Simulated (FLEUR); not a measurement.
# KMnF3: parallel and opposed starts

Wanted: the moments of KMnF3 and the energy of each order that was tried.

Main program and level: FLEUR MaX-R8.1; PBE with U = 4 eV on Mn d; all-electron FLAPW, Dirac cores, scalar-relativistic bands.

## (1) Set-up

Symmetry: Pm-3m, No. 221, cubic system. Conventional cell: a = 4.189 Å, b = 4.189 Å, c = 4.189 Å, α = 90.00°, β = 90.00°, γ = 90.00°. Nearest to K lie 12 F at 2.96 Å. Nearest to Mn lie 6 F at 2.09 Å. Nearest to F lie 2 Mn at 2.09 Å and 4 K at 2.96 Å. Farther neighbours and most contacts between anions are not listed.

Coordinates:

```xyz
5
Lattice="4.1893 0.0000 0.0000 0.0000 4.1893 0.0000 0.0000 0.0000 4.1893" Properties=species:S:1:pos:R:3 pbc="T T T"
K     2.0947    2.0947    2.0947
Mn    0.0000    0.0000    0.0000
F     2.0947    0.0000    0.0000
F     0.0000    2.0947    0.0000
F     0.0000    0.0000    2.0947
```

## (2) Run 1 (ferro +)

The parallel start is the test of whether parallel moments hold. A Hubbard U acts on the open shell, since semilocal functionals spread its electrons too much.

inpgen writes inp.xml from crystal.txt; cutoffs, mixing, functional, smearing and local orbitals are then set in the file. The k list default-1 (kpts.xml, not shown) is a Γ-centred 6×6×6 mesh; where the ranks do not divide the number of points, some are split in two of half the weight.

inp.xml

```
<?xml version="1.0" encoding="UTF-8" standalone="no"?>
<fleurInput fleurInputVersion="0.39">
   <comment>
      KMnF3
   </comment>
   <calculationSetup>
      <cutoffs Kmax="4.32" Gmax="13.0" GmaxXC="13.0" numbands="0"/>
      <scfLoop itmax="120" minDistance="0.0001" maxIterBroyd="15" imix="Anderson" alpha="0.05" precondParam="0.0" spinf="2.0" sdNocoIR="T"/>
      <coreElectrons ctail="T" frcor="F" kcrel="0" coretail_lmax="0"/>
      <xcFunctional name="pbe" relativisticCorrections="F"/>
      <magnetism jspins="2"/>
      <soc l_soc="F" theta="0.0" phi="0.0" spav="F"/>
      <expertModes spex="0" secvar="F"/>
      <geometryOptimization l_f="F" forcealpha="1.0" forcemix="BFGS" epsdisp="0.00001" epsforce="0.00001"/>
      <ldaU l_linMix="F" mixParam="0.05" spinf="1.0"/>
   </calculationSetup>
   <cell>
      <bzIntegration valenceElectrons="45.0" mode="hist" fermiSmearingEnergy="0.00183747">
         <kPointListSelection listName="default-1"/>
         <xi:include xmlns:xi="http://www.w3.org/2001/XInclude" href="kpts.xml"> </xi:include>
      </bzIntegration>
      <xi:include xmlns:xi="http://www.w3.org/2001/XInclude" href="sym.xml"> </xi:include>
      <bulkLattice scale="1.0">
         <bravaisMatrix>
            <row-1>    7.9166296537867797     0.0000000000000000     0.0000000000000000</row-1>
            <row-2>    0.0000000000000000     7.9166296537867797     0.0000000000000000</row-2>
            <row-3>    0.0000000000000000     0.0000000000000000     7.9166296537867797</row-3>
         </bravaisMatrix>
      </bulkLattice>
   </cell>
   <atomSpecies>
      <species name="Potassium (K)" element="K" atomicNumber="19">
         <mtSphere radius="2.8" gridPoints="925" logIncrement="0.013"/>
         <atomicCutoffs lmax="10" lnonsphr="8"/>
         <electronConfig flipSpins="F">
            <coreConfig>(1s1/2) (2s1/2) (2p1/2) (2p3/2)</coreConfig>
            <valenceConfig>(3s1/2) (3p1/2) (3p3/2) (4s1/2)</valenceConfig>
            <stateOccupation state="(4s1/2)" spinUp="0.500000" spinDown="0.500000"/>
         </electronConfig>
         <energyParameters s="4" p="4" d="3" f="4"/>
         <lo type="SCLO" l="0" n="3" eDeriv="0"/>
         <lo type="SCLO" l="1" n="3" eDeriv="0"/>
      </species>
      <species name="Manganese 4.502" element="Mn" atomicNumber="25">
         <mtSphere radius="2.47" gridPoints="817" logIncrement="0.015"/>
         <atomicCutoffs lmax="10" lnonsphr="8"/>
         <electronConfig flipSpins="F">
            <coreConfig>(1s1/2) (2s1/2) (2p1/2) (2p3/2)</coreConfig>
            <valenceConfig>(3s1/2) (3p1/2) (3p3/2) (4s1/2) (3d3/2) (3d5/2)</valenceConfig>
            <stateOccupation state="(3d3/2)" spinUp="1.751" spinDown="0.249"/>
            <stateOccupation state="(3d5/2)" spinUp="3.0" spinDown="0.0"/>
         </electronConfig>
         <energyParameters s="4" p="4" d="3" f="4"/>
         <ldaU l="2" U="4.0" J="0.0" l_amf="F"/>
         <lo type="SCLO" l="0" n="3" eDeriv="0"/>
         <lo type="SCLO" l="1" n="3" eDeriv="0"/>
      </species>
      <species name="Fluorine (F)" element="F" atomicNumber="9">
         <mtSphere radius="1.39" gridPoints="461" logIncrement="0.023"/>
         <atomicCutoffs lmax="6" lnonsphr="4"/>
         <electronConfig flipSpins="F">
            <coreConfig>(1s1/2)</coreConfig>
            <valenceConfig>(2s1/2) (2p1/2) (2p3/2)</valenceConfig>
            <stateOccupation state="(2p1/2)" spinUp="0.833333" spinDown="0.833333"/>
            <stateOccupation state="(2p3/2)" spinUp="1.666667" spinDown="1.666667"/>
         </electronConfig>
         <energyParameters s="2" p="2" d="3" f="4"/>
      </species>
   </atomSpecies>
   <atomGroups>
      <atomGroup species="Potassium (K)">
         <relPos label="                   1">1.000/2.000 1.000/2.000 1.000/2.000</relPos>
         <force calculate="T" relaxXYZ="TTT"/>
      </atomGroup>
      <atomGroup species="Manganese 4.502">
         <relPos label="                   2">.0000000000 .0000000000 .0000000000</relPos>
         <force calculate="T" relaxXYZ="TTT"/>
      </atomGroup>
      <atomGroup species="Fluorine (F)">
         <relPos label="                   3">1.000/2.000 .0000000000 .0000000000</relPos>
         <relPos label="                   4">.0000000000 1.000/2.000 .0000000000</relPos>
         <relPos label="                   5">.0000000000 .0000000000 1.000/2.000</relPos>
         <force calculate="T" relaxXYZ="TTT"/>
      </atomGroup>
   </atomGroups>
   <output dos="F" band="F" slice="F">
      <bandDOS minEnergy="-.5*Htr" maxEnergy="0.5*Htr" sigma="0.015" storeEVData="T"/>
      <plotting iplot="0" polar="F">
         <plot TwoD="T" vec1="  1.0  0.0  0.0" vec2="  0.0  1.0  0.0" vec3="  0.0  0.0  1.0" zero="  0.0  0.0  0.0" file="plot"/>
      </plotting>
      <moessbauerParams electricFieldGradient="F" isomerShift="F" coreHyperfine="F" valenceHyperfine="F"/>
   </output>
</fleurInput>
```

crystal.txt

```
KMnF3
&input film=F cartesian=F /
4.18930000000  0.00000000000  0.00000000000
0.00000000000  4.18930000000  0.00000000000
0.00000000000  0.00000000000  4.18930000000
1.8897261246
1.0 1.0 1.0

5
19 0.50000000000  0.50000000000  0.50000000000
25 0.00000000000  0.00000000000  0.00000000000 : 4.502
9 0.50000000000  0.00000000000  0.00000000000
9 0.00000000000  0.50000000000  0.00000000000
9 0.00000000000  0.00000000000  0.50000000000

&kpt div1=6 div2=6 div3=6 gamma=T /
```

Run with:

```console
> OMP_NUM_THREADS=1 inpgen -f crystal.txt > inpgen.log  # inp.xml is then edited as shown
> OMP_NUM_THREADS=1 mpirun -n 4 fleur_MPI > fleur.log
```

Output:

```text
Welcome to FLEUR        (www.flapw.de)
      MaX-Release 8.1          (www.max-centre.eu)

 ========== k-point set info ==========
 Selected k-point list: default-1
 k-point list type: mesh
 6 x 6 x 6
 Number of k points: 20

 ------------Calculation Setup---------------------------
 Number of MPI-tasks      :            4
 Number of PE/node        :            4
 Number of OMP-threads    :            1
 k-points in parallel     :            4
 pe's per k-point         :            1
 No of k-point loops      :            5
 Eigenvalue solver        :       lapack
 Number of basis functions:          721
 Approximate size of matrices (H+S) per k-point:         0.008 GB
 --------------------------------------------------------
 no density matrix found ... skipping LDA+U
 Reset of history
 Iteration:     1   Distance:      13.31247232 me/bohr^3
 Iteration:     2   Distance:      11.94635860 me/bohr^3
 Iteration:     3   Distance:      10.50839772 me/bohr^3
 Iteration:     4   Distance:       5.81054039 me/bohr^3
 Iteration:     5   Distance:       3.87919185 me/bohr^3
 Iteration:     6   Distance:       1.46790759 me/bohr^3
 Iteration:     7   Distance:       0.45943326 me/bohr^3
 Iteration:     8   Distance:       0.54190788 me/bohr^3
 Iteration:     9   Distance:       0.13227538 me/bohr^3
 Iteration:    10   Distance:       0.05160971 me/bohr^3
 Iteration:    11   Distance:       0.02656467 me/bohr^3
 Iteration:    12   Distance:       0.02008950 me/bohr^3
 Iteration:    13   Distance:       0.00334802 me/bohr^3
 Iteration:    14   Distance:       0.00253153 me/bohr^3
 Iteration:    15   Distance:       0.00054711 me/bohr^3
 Iteration:    16   Distance:       0.00004960 me/bohr^3

 ********************************************************************
 Run finished successfully
 Stop message:
   all done
 ********************************************************************

--- out.xml (last complete iteration) ---
<iteration numberForCurrentRun="   16" overallNumber="   16">
         [... left out ...]
         <bandgap value="2.7073152094" units="eV"/>
         <sumValenceSingleParticleEnergies value="-20.9194432323" units="Htr"/>
         <FermiEnergy value="0.1918732914" units="Htr"/>
         <valenceDensity>
            <mtCharges spin="1">
               <mtCharge atomType="1" total="3.9630258" s="1.0033936" p="2.9265629" d="0.0256215" f="0.0053167"/>
               <mtCharge atomType="2" total="9.2473624" s="1.1266866" p="3.1584668" d="4.8920318" f="0.0458582"/>
               <mtCharge atomType="3" total="2.8352581" s="0.8047346" p="2.0285366" d="0.0016926" f="0.0002432"/>
            </mtCharges>
            <mtCharges spin="2">
               <mtCharge atomType="1" total="3.9629960" s="1.0037204" p="2.9264766" d="0.0256158" f="0.0051814"/>
               <mtCharge atomType="2" total="4.5224013" s="1.0980775" p="3.1332916" d="0.2214017" f="0.0448825"/>
               <mtCharge atomType="3" total="2.7898155" s="0.7994712" p="1.9900731" d="0.0002007" f="0.0000557"/>
            </mtCharges>
            <spinDependentCharge spin="1" total="25.0000000" interstitial="3.2838374" mtSpheres="21.7161626"/>
            <spinDependentCharge spin="2" total="20.0000000" interstitial="3.1451563" mtSpheres="16.8548437"/>
            <totalCharge value="45.0000000000"/>
         </valenceDensity>
         [... left out ...]
         <allElectronCharges>
            <spinDependentCharge spin="1" total="38.0000000" interstitial="3.2838371" mtSpheres="34.7161629"/>
            <spinDependentCharge spin="2" total="33.0000000" interstitial="3.1451560" mtSpheres="29.8548440"/>
            <totalCharge value="70.9999999961"/>
         </allElectronCharges>
         <magneticMomentsInMTSpheres units="muBohr">
            <globalMagMoment atomType="1" vec="0.00000   0.00000   0.00003"/>
            <localMagMoment atomType="1" vec="0.00000   0.00000   0.00003"/>
            <globalMagMoment atomType="2" vec="0.00000   0.00000   4.72496"/>
            <localMagMoment atomType="2" vec="0.00000   0.00000   4.72496"/>
            <globalMagMoment atomType="3" vec="0.00000   0.00000   0.04544"/>
            <localMagMoment atomType="3" vec="0.00000   0.00000   0.04544"/>
         </magneticMomentsInMTSpheres>
         <moessbauerParams unitsHFF="kG" unitsIS="e/bohr^3" unitsEFG="Htr/bohr^2">
         </moessbauerParams>
         <totalEnergy value="    -2060.5957928428" units="Htr">
            <sumOfEigenvalues value="    -1167.6203199630">
               <coreElectrons value="-1146.7008767308"/>
               <valenceElectrons value="-20.9194432323"/>
            </sumOfEigenvalues>
            <densityCoulombPotentialIntegral value="-3094.5491435026"/>
            <densityEffectivePotentialIntegral value="-3246.1348952131"/>
            <chargeDenXCDenIntegral value="-117.1724691844"/>
            <FockExchangeEnergyValence value="0.0000000000"/>
            <FockExchangeEnergyCore value="0.0000000000"/>
            <atomTypeDependentContributions atomType="1">
               <electronNucleiInteractionDifferentMTs value="714.5127653831"/>
               <MadelungTerm value="-6.1319596549"/>
            </atomTypeDependentContributions>
            <atomTypeDependentContributions atomType="2">
               <electronNucleiInteractionDifferentMTs value="1380.9385991743"/>
               <MadelungTerm value="-8.7680621896"/>
            </atomTypeDependentContributions>
            <atomTypeDependentContributions atomType="3">
               <electronNucleiInteractionDifferentMTs value="349.2190501334"/>
               <MadelungTerm value="-15.4459360975"/>
            </atomTypeDependentContributions>
            <dftUCorrection value="-0.3530454757"/>
            <tkbTimesEntropy value="0.0000000000"/>
            <freeEnergy value="-2060.5957928428"/>
            <extrapolationTo0K value="-2060.5957928428"/>
         </totalEnergy>
         <ldaUDensityMatrix>
            <densityMatrixFor spin="1" atomType="2" uIndex="1" l="2" U="4.00000000" J="0.00000000">
               (+0.98303,+0.00000) (+0.00000,+0.00000) (+0.00000,+0.00000) (+0.00000,+0.00000) (+0.02314,+0.00000)
               (+0.00000,+0.00000) (+0.95990,+0.00000) (+0.00000,+0.00000) (+0.00000,+0.00000) (+0.00000,+0.00000)
               (+0.00000,+0.00000) (+0.00000,+0.00000) (+1.00617,+0.00000) (+0.00000,+0.00000) (+0.00000,+0.00000)
               (+0.00000,+0.00000) (+0.00000,+0.00000) (+0.00000,+0.00000) (+0.95990,+0.00000) (+0.00000,+0.00000)
               (+0.02314,+0.00000) (+0.00000,+0.00000) (+0.00000,+0.00000) (+0.00000,+0.00000) (+0.98303,+0.00000)
            </densityMatrixFor>
            <densityMatrixFor spin="2" atomType="2" uIndex="1" l="2" U="4.00000000" J="0.00000000">
               (+0.05051,+0.00000) (+0.00000,+0.00000) (+0.00000,+0.00000) (+0.00000,+0.00000) (+0.03115,+0.00000)
               (+0.00000,+0.00000) (+0.01936,+0.00000) (+0.00000,+0.00000) (+0.00000,+0.00000) (+0.00000,+0.00000)
               (+0.00000,+0.00000) (+0.00000,+0.00000) (+0.08166,+0.00000) (+0.00000,+0.00000) (+0.00000,+0.00000)
               (+0.00000,+0.00000) (+0.00000,+0.00000) (+0.00000,+0.00000) (+0.01936,+0.00000) (+0.00000,+0.00000)
               (+0.03115,+0.00000) (+0.00000,+0.00000) (+0.00000,+0.00000) (+0.00000,+0.00000) (+0.05051,+0.00000)
            </densityMatrixFor>
         </ldaUDensityMatrix>
         <ldaUDensityMatrixConvergence>
            <distance spin="1" distance="0.000001"/>
            <distance spin="2" distance="0.000001"/>
         </ldaUDensityMatrixConvergence>
         <densityConvergence units="me/bohr^3">
            <chargeDensity spin="1" distance="0.0000381594"/>
            <chargeDensity spin="2" distance="0.0000215699"/>
            <overallChargeDensity distance="0.0000371841"/>
            <spinDensity distance="0.0000495999"/>
         </densityConvergence>
      </iteration>
```

It took 32 s on 4 MPI ranks of Intel Xeon Platinum 8488C (Sapphire Rapids), shared host; peak memory 0.35 GiB.

Spin moment in the muffin-tin sphere by atom:

```tsv
atom	spin moment in the muffin-tin sphere (μB)
K1	0.00
Mn2	4.72
F3	0.05
F4	0.05
F5	0.05
```

This step gave:

```
free energy                                                       : -56071.6680 eV
program's band gap on this mesh (in a metal only a level spacing) : 2.707 eV
magnetization                                                     : 5 μB
final state                                                       : ferromagnetic
```

After 16 cycles the largest moment stands at 4.72 μB.

[end of part 1 of 3]

[Logs and program files are shortened in this print: banners, set-up blocks, solver, clock and traceback lines can be left out without a mark of their own.]

[Logs are printed without paths, hosts, clocks, repeated set-up lines and the standing remarks that a program may print on its own settings, such as how far it seeks lower states.]

[Hosts, paths, dates, database ids (printed as entryN), source tags and the programs' standing remarks are cut or masked in the printed files.]

[Where a cell is said to come from a database of computed structures, the database is the Materials Project.]
